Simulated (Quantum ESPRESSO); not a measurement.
**Band extrema and thermoelectric coefficients of RbCl**

Wanted: the gap, valleys, effective masses and constant-relaxation-time transport of RbCl.

Calculated with Quantum ESPRESSO 7.5; DFT PBEsol, scalar-relativistic, plane waves, PseudoDojo norm-conserving pseudopotentials.

The database entry behind the starting cell differs from later determinations by our own check (about 0.5 % short), so it need not match the best structure at ambient conditions.

## (1) The structure

It takes space group Fm-3m (No. 225, cubic). The conventional cell has a = 6.548 Å, b = 6.548 Å, c = 6.548 Å, α = 90.00°, β = 90.00°, γ = 90.00°. Nearest to Rb lie 6 Cl at 3.27 Å. Nearest to Cl lie 6 Rb at 3.27 Å. Farther neighbours and most contacts between anions are not listed.

## (2) A first look on a coarse mesh

A coarse mesh with broad smearing shows cheaply whether there is a gap and how far the cell is from rest. The later settings follow from it.

Contents of probe.in:

```
 &control
    calculation='scf',
    prefix='x',
    outdir='./tmp',
    pseudo_dir='./pseudo',
    tprnfor=.true.,
    tstress=.true.,
    verbosity='high',
 /
 &system
    ibrav=0,
    nat=2,
    ntyp=2,
    ecutwfc=58.0,
    occupations='smearing',
    smearing='gaussian',
    degauss=0.01,
 /
 &electrons
    conv_thr=1.0d-07,
    mixing_beta=0.7,
    electron_maxstep=100,
 /
ATOMIC_SPECIES
 Rb     85.4678  Rb.upf
 Cl     35.4500  Cl.upf
CELL_PARAMETERS angstrom
     0.000000000    3.274000000    3.274000000
     3.274000000    0.000000000    3.274000000
     3.274000000    3.274000000    0.000000000
ATOMIC_POSITIONS crystal
 Rb     0.000000000   0.000000000   0.000000000
 Cl     0.500000000   0.500000000   0.500000000
K_POINTS automatic
 6 6 6 0 0 0
```

On the command line:

```
OMP_NUM_THREADS=1 mpirun -n 4 pw.x -nk 4 -in probe.in > probe.out
```

The program printed:

```text
Program PWSCF v.7.5

     This program is part of the open-source Quantum ESPRESSO suite
     for quantum simulation of materials; please cite
         "P. Giannozzi et al., J. Phys.:Condens. Matter 21 395502 (2009);
         "P. Giannozzi et al., J. Phys.:Condens. Matter 29 465901 (2017);
         "P. Giannozzi et al., J. Chem. Phys. 152 154105 (2020);
     in publications or presentations arising from this work. More details at

     Message from routine setup:
     using ibrav=0 with symmetry is DISCOURAGED, use correct ibrav instead

     G-vector sticks info
     --------------------
     sticks:   dense  smooth     PW     G-vecs:    dense   smooth      PW
     Sum        1237    1237    361                28325    28325    4477

     Using Slab Decomposition

     bravais-lattice index     =            0
     lattice parameter (alat)  =       8.7497  a.u.
     unit-cell volume          =     473.6555 (a.u.)^3
     number of atoms/cell      =            2
     number of atomic types    =            2
     number of electrons       =        16.00
     number of Kohn-Sham states=           12
     kinetic-energy cutoff     =      58.0000  Ry
     charge density cutoff     =     232.0000  Ry
     scf convergence threshold =      1.0E-07
     mixing beta               =       0.7000
     number of iterations used =            8  plain     mixing
     Exchange-correlation= PBESOL
                           (   1   4  10   8   0   0   0)

     celldm(1)=   8.749687  celldm(2)=   0.000000  celldm(3)=   0.000000
     celldm(4)=   0.000000  celldm(5)=   0.000000  celldm(6)=   0.000000

     crystal axes: (cart. coord. in units of alat)
               a(1) = (   0.000000   0.707107   0.707107 )
               a(2) = (   0.707107   0.000000   0.707107 )
               a(3) = (   0.707107   0.707107   0.000000 )

     reciprocal axes: (cart. coord. in units 2 pi/alat)
               b(1) = ( -0.707107  0.707107  0.707107 )
               b(2) = (  0.707107 -0.707107  0.707107 )
               b(3) = (  0.707107  0.707107 -0.707107 )

     PseudoPot. # 1 for Rb read from file:
     ./pseudo/Rb.upf
     Pseudo is Norm-conserving + core correction, Zval =  9.0
     Using radial grid of 2280 points,  6 beta functions with:
                l(1) =   0
                l(2) =   0
                l(3) =   1
                l(4) =   1
                l(5) =   2
                l(6) =   2

     PseudoPot. # 2 for Cl read from file:
     ./pseudo/Cl.upf
     Pseudo is Norm-conserving + core correction, Zval =  7.0
     Using radial grid of 1028 points,  6 beta functions with:
                l(1) =   0
                l(2) =   0
                l(3) =   1
                l(4) =   1
                l(5) =   2
                l(6) =   2

     atomic species   valence    mass     pseudopotential
     Rb                9.00    85.46780     Rb( 1.00)
     Cl                7.00    35.45000     Cl( 1.00)

     48 Sym. Ops., with inversion, found

                                    s                        frac. trans.

      isym =  1     identity

 cryst.   s( 1) = (     1          0          0      )
                  (     0          1          0      )
                  (     0          0          1      )

 cart.    s( 1) = (  1.0000000 -0.0000000  0.0000000 )
                  ( -0.0000000  1.0000000  0.0000000 )
                  ( -0.0000000  0.0000000  1.0000000 )

      isym =  2     180 deg rotation - cart. axis [0,0,1]

 cryst.   s( 2) = (     0          1         -1      )
                  (     1          0         -1      )
                  (     0          0         -1      )

 cart.    s( 2) = ( -1.0000000  0.0000000  0.0000000 )
                  (  0.0000000 -1.0000000  0.0000000 )
                  (  0.0000000 -0.0000000  1.0000000 )

      isym =  3     180 deg rotation - cart. axis [0,1,0]

 cryst.   s( 3) = (     0         -1          1      )
                  (     0         -1          0      )
                  (     1         -1          0      )

 cart.    s( 3) = ( -1.0000000 -0.0000000 -0.0000000 )
                  (  0.0000000  1.0000000 -0.0000000 )
                  (  0.0000000  0.0000000 -1.0000000 )

      isym =  4     180 deg rotation - cart. axis [1,0,0]

 cryst.   s( 4) = (    -1          0          0      )
                  (    -1          0          1      )
                  (    -1          1          0      )

 cart.    s( 4) = (  1.0000000  0.0000000 -0.0000000 )
                  ( -0.0000000 -1.0000000 -0.0000000 )
                  ( -0.0000000 -0.0000000 -1.0000000 )

      isym =  5     180 deg rotation - cart. axis [1,1,0]

 cryst.   s( 5) = (    -1          0          1      )
[...]
cart.    s( 5) = ( -0.0000000  1.0000000 -0.0000000 )
[...]
isym =  6     180 deg rotation - cart. axis [1,-1,0]

 cryst.   s( 6) = (     0         -1          0      )
[...]
cart.    s( 6) = (  0.0000000 -1.0000000 -0.0000000 )
[...]
isym =  7      90 deg rotation - cart. axis [0,0,-1]

 cryst.   s( 7) = (     0          1          0      )
[...]
cart.    s( 7) = (  0.0000000  1.0000000  0.0000000 )
[...]
isym =  8      90 deg rotation - cart. axis [0,0,1]

 cryst.   s( 8) = (     1          0         -1      )
[...]
cart.    s( 8) = ( -0.0000000 -1.0000000  0.0000000 )
[...]
isym =  9     180 deg rotation - cart. axis [1,0,1]

 cryst.   s( 9) = (    -1          1          0      )
[...]
cart.    s( 9) = (  0.0000000  0.0000000  1.0000000 )
[...]
isym = 10     180 deg rotation - cart. axis [-1,0,1]

 cryst.   s(10) = (     0          0         -1      )
[...]
cart.    s(10) = ( -0.0000000  0.0000000 -1.0000000 )
[...]
isym = 11      90 deg rotation - cart. axis [0,1,0]

 cryst.   s(11) = (     0          0          1      )
[...]
cart.    s(11) = ( -0.0000000 -0.0000000  1.0000000 )
[...]
isym = 12      90 deg rotation - cart. axis [0,-1,0]

 cryst.   s(12) = (     1         -1          0      )
[...]
cart.    s(12) = (  0.0000000 -0.0000000 -1.0000000 )
[...]
isym = 13     180 deg rotation - cart. axis [0,1,1]

 cryst.   s(13) = (     1          0          0      )
[...]
cart.    s(13) = ( -1.0000000  0.0000000 -0.0000000 )
[...]
8.7166   9.0007  11.2277  11.2277

     occupation numbers
     1.0000   1.0000   1.0000   1.0000   1.0000   1.0000   1.0000   1.0000
     0.0000   0.0000   0.0000   0.0000

          k = 0.2357 0.0000-0.0000 (  3543 PWs)   bands (ev):

   -22.7641 -10.9189  -6.8499  -6.8499  -6.7979   0.6762   1.0365   1.0365
     6.7090   8.3152   9.7037   9.7042

     occupation numbers
     1.0000   1.0000   1.0000   1.0000   1.0000   1.0000   1.0000   1.0000
     0.0000   0.0000   0.0000   0.0000

          k = 0.3536 0.1179-0.1179 (  3528 PWs)   bands (ev):

   -22.7569 -10.9303  -6.8669  -6.8640  -6.8293   0.4666   0.8819   0.9316
     7.7069   8.1513  10.4621  10.6605

     occupation numbers
     1.0000   1.0000   1.0000   1.0000   1.0000   1.0000   1.0000   1.0000
     0.0000   0.0000   0.0000   0.0000

          k =-0.2357-0.4714 0.4714 (  3533 PWs)   bands (ev):

   -22.7511 -10.9443  -6.8973  -6.8601  -6.8350   0.3411   0.7434   0.7811
     8.5161   8.8814  10.9553  11.4353

     occupation numbers
     1.0000   1.0000   1.0000   1.0000   1.0000   1.0000   1.0000   1.0000
     0.0000   0.0000   0.0000   0.0000

          k =-0.1179-0.3536 0.3536 (  3537 PWs)   bands (ev):

   -22.7525 -10.9471  -6.9175  -6.8361  -6.8064   0.3216   0.7308   0.8398
     8.4634   8.8140  10.5963  10.7784

     occupation numbers
     1.0000   1.0000   1.0000   1.0000   1.0000   1.0000   1.0000   1.0000
     0.0000   0.0000   0.0000   0.0000

          k = 0.0000-0.2357 0.2357 (  3545 PWs)   bands (ev):

[...]
occupation numbers
[...]
k = 0.4714 0.0000-0.0000 (  3535 PWs)   bands (ev):

[...]
occupation numbers
[...]
k =-0.1179-0.5893 0.5893 (  3521 PWs)   bands (ev):

[...]
occupation numbers
[...]
k =-0.0000-0.4714 0.4714 (  3526 PWs)   bands (ev):

[...]
occupation numbers
[...]
k =-0.7071 0.0000 0.0000 (  3490 PWs)   bands (ev):

   -22.7474 -10.8539  -7.1034  -6.9325  -6.9325   0.7506   0.9748   0.9748
     7.1497   9.0828  10.7151  11.4348

     occupation numbers
     1.0000   1.0000   1.0000   1.0000   1.0000   1.0000   1.0000   1.0000
     0.0000   0.0000   0.0000   0.0000

          k =-0.2357-0.4714 0.7071 (  3535 PWs)   bands (ev):

   -22.7513 -10.9178  -6.9440  -6.9162  -6.8273   0.4753   0.7782   0.9145
     8.1243   8.5351  10.6598  11.3003

     occupation numbers
     1.0000   1.0000   1.0000   1.0000   1.0000   1.0000   1.0000   1.0000
     0.0000   0.0000   0.0000   0.0000

          k =-0.1179-0.3536 0.5893 (  3534 PWs)   bands (ev):

   -22.7484 -10.9110  -6.9741  -6.9661  -6.8111   0.5059   0.7955   0.8043
     8.6788   8.7565  10.5963  10.6407

     occupation numbers
     1.0000   1.0000   1.0000   1.0000   1.0000   1.0000   1.0000   1.0000
     0.0000   0.0000   0.0000   0.0000

          k =-0.7071 0.2357 0.0000 (  3506 PWs)   bands (ev):

   -22.7472 -10.8806  -7.0610  -6.9755  -6.8399   0.6981   0.7856   0.8947
     7.8645   9.5533   9.8376  10.8834

     occupation numbers
     1.0000   1.0000   1.0000   1.0000   1.0000   1.0000   1.0000   1.0000
     0.0000   0.0000   0.0000   0.0000

     the Fermi energy is     3.5955 ev

!    total energy              =     -87.09085336 Ry
     estimated scf accuracy    <          8.5E-10 Ry
     smearing contrib. (-TS)   =      -0.00000000 Ry
     internal energy E=F+TS    =     -87.09085336 Ry

     The total energy is F=E-TS. E is the sum of the following terms:
     one-electron contribution =     -20.45023935 Ry
     hartree contribution      =      15.59873952 Ry
     xc contribution           =     -22.97454346 Ry
     ewald contribution        =     -59.26481007 Ry

     convergence has been achieved in   7 iterations

     Forces acting on atoms (cartesian axes, Ry/au):

     atom    1 type  1   force =    -0.00000000    0.00000000    0.00000000
     atom    2 type  2   force =     0.00000000   -0.00000000   -0.00000000
     The non-local contrib.  to forces
     atom    1 type  1   force =    -0.00000000   -0.00000000    0.00000000
     atom    2 type  2   force =    -0.00000000   -0.00000000    0.00000000
     The ionic contribution  to forces
     atom    1 type  1   force =    -0.00000000   -0.00000000   -0.00000000
     atom    2 type  2   force =    -0.00000000    0.00000000   -0.00000000
     The local contribution  to forces
     atom    1 type  1   force =     0.00000000    0.00000000    0.00000000
     atom    2 type  2   force =     0.00000000    0.00000000    0.00000000
     The core correction contribution to forces
     atom    1 type  1   force =     0.00000000    0.00000000   -0.00000000
     atom    2 type  2   force =    -0.00000000   -0.00000000   -0.00000000
     The Hubbard contrib.    to forces
     atom    1 type  1   force =     0.00000000    0.00000000    0.00000000
     atom    2 type  2   force =     0.00000000    0.00000000    0.00000000
     The SCF correction term to forces
     atom    1 type  1   force =    -0.00000000    0.00000000    0.00000000
     atom    2 type  2   force =    -0.00000000    0.00000000   -0.00000000

     Total force =     0.000000     Total SCF correction =     0.000000

     Computing stress (Cartesian axis) and pressure

          total   stress  (Ry/bohr**3)                   (kbar)     P=       -0.50
  -0.00000338   0.00000000   0.00000000           -0.50        0.00        0.00
   0.00000000  -0.00000338   0.00000000            0.00       -0.50        0.00
   0.00000000   0.00000000  -0.00000338            0.00        0.00       -0.50

     kinetic stress (kbar)   5322.42     -0.00      0.00
                                0.00   5322.42      0.00
                                0.00      0.00   5322.42

     local   stress (kbar)   -705.97      0.00      0.00
                                0.00   -705.97     -0.00
                                0.00     -0.00   -705.97

     nonloc. stress (kbar)   1658.14      0.00     -0.00
                                0.00   1658.14     -0.00
                               -0.00     -0.00   1658.14

     hartree stress (kbar)   1614.85     -0.00      0.00
                               -0.00   1614.85      0.00
                                0.00      0.00   1614.85

     exc-cor stress (kbar)   1383.77      0.00     -0.00
                                0.00   1383.77     -0.00
                               -0.00     -0.00   1383.77

     corecor stress (kbar)  -3138.34     -0.00      0.00
                               -0.00  -3138.34      0.00
                                0.00      0.00  -3138.34

     ewald   stress (kbar)  -6135.37      0.00      0.00
                                0.00  -6135.37      0.00
                                0.00      0.00  -6135.37

     hubbard stress (kbar)      0.00      0.00      0.00
                                0.00      0.00      0.00
                                0.00      0.00      0.00

     DFT-D   stress (kbar)      0.00      0.00      0.00
[...]
XDM     stress (kbar)      0.00      0.00      0.00
[...]
dft-nl  stress (kbar)      0.00      0.00      0.00
                                0.00      0.00      0.00
                                0.00      0.00      0.00

     TS-vdW  stress (kbar)      0.00      0.00      0.00
                                0.00      0.00      0.00
                                0.00      0.00      0.00

     MDB     stress (kbar)      0.00      0.00      0.00
                                0.00      0.00      0.00
                                0.00      0.00      0.00

     3D-RISM stress (kbar)      0.00      0.00      0.00
                                0.00      0.00      0.00
                                0.00      0.00      0.00

     Writing all to output data dir ./tmp/x.save/ :
     XML data file, charge density, pseudopotentials, collected wavefunctions

   JOB DONE.
```

It took 4.4 s on 4 MPI ranks of Intel Xeon 6975P-C (Granite Rapids), shared host; peak memory 0.08 GiB; 16 s of CPU time.

Numbers from this step:

* free energy: -1184.9314 eV
* energy per atom: -592.4657 eV
* volume per atom: 35.09 Å³
* pressure: -0.05000 GPa
* gap on the ground-state mesh: 4.890 eV

The cell starts near rest (-0.1 GPa), and the mesh shows a gap of 4.89 eV.

(Part 1 of 3 ends here.)

[Launcher and loader lines and one remark on files are left out of these logs.]

[Logs are printed without paths, hosts, clocks, repeated set-up lines and the standing remarks that a program may print on its own settings, such as how far it seeks lower states.]

[Hosts, paths, dates, database ids (printed as entryN), source tags and the programs' standing remarks are cut or masked in the printed files.]
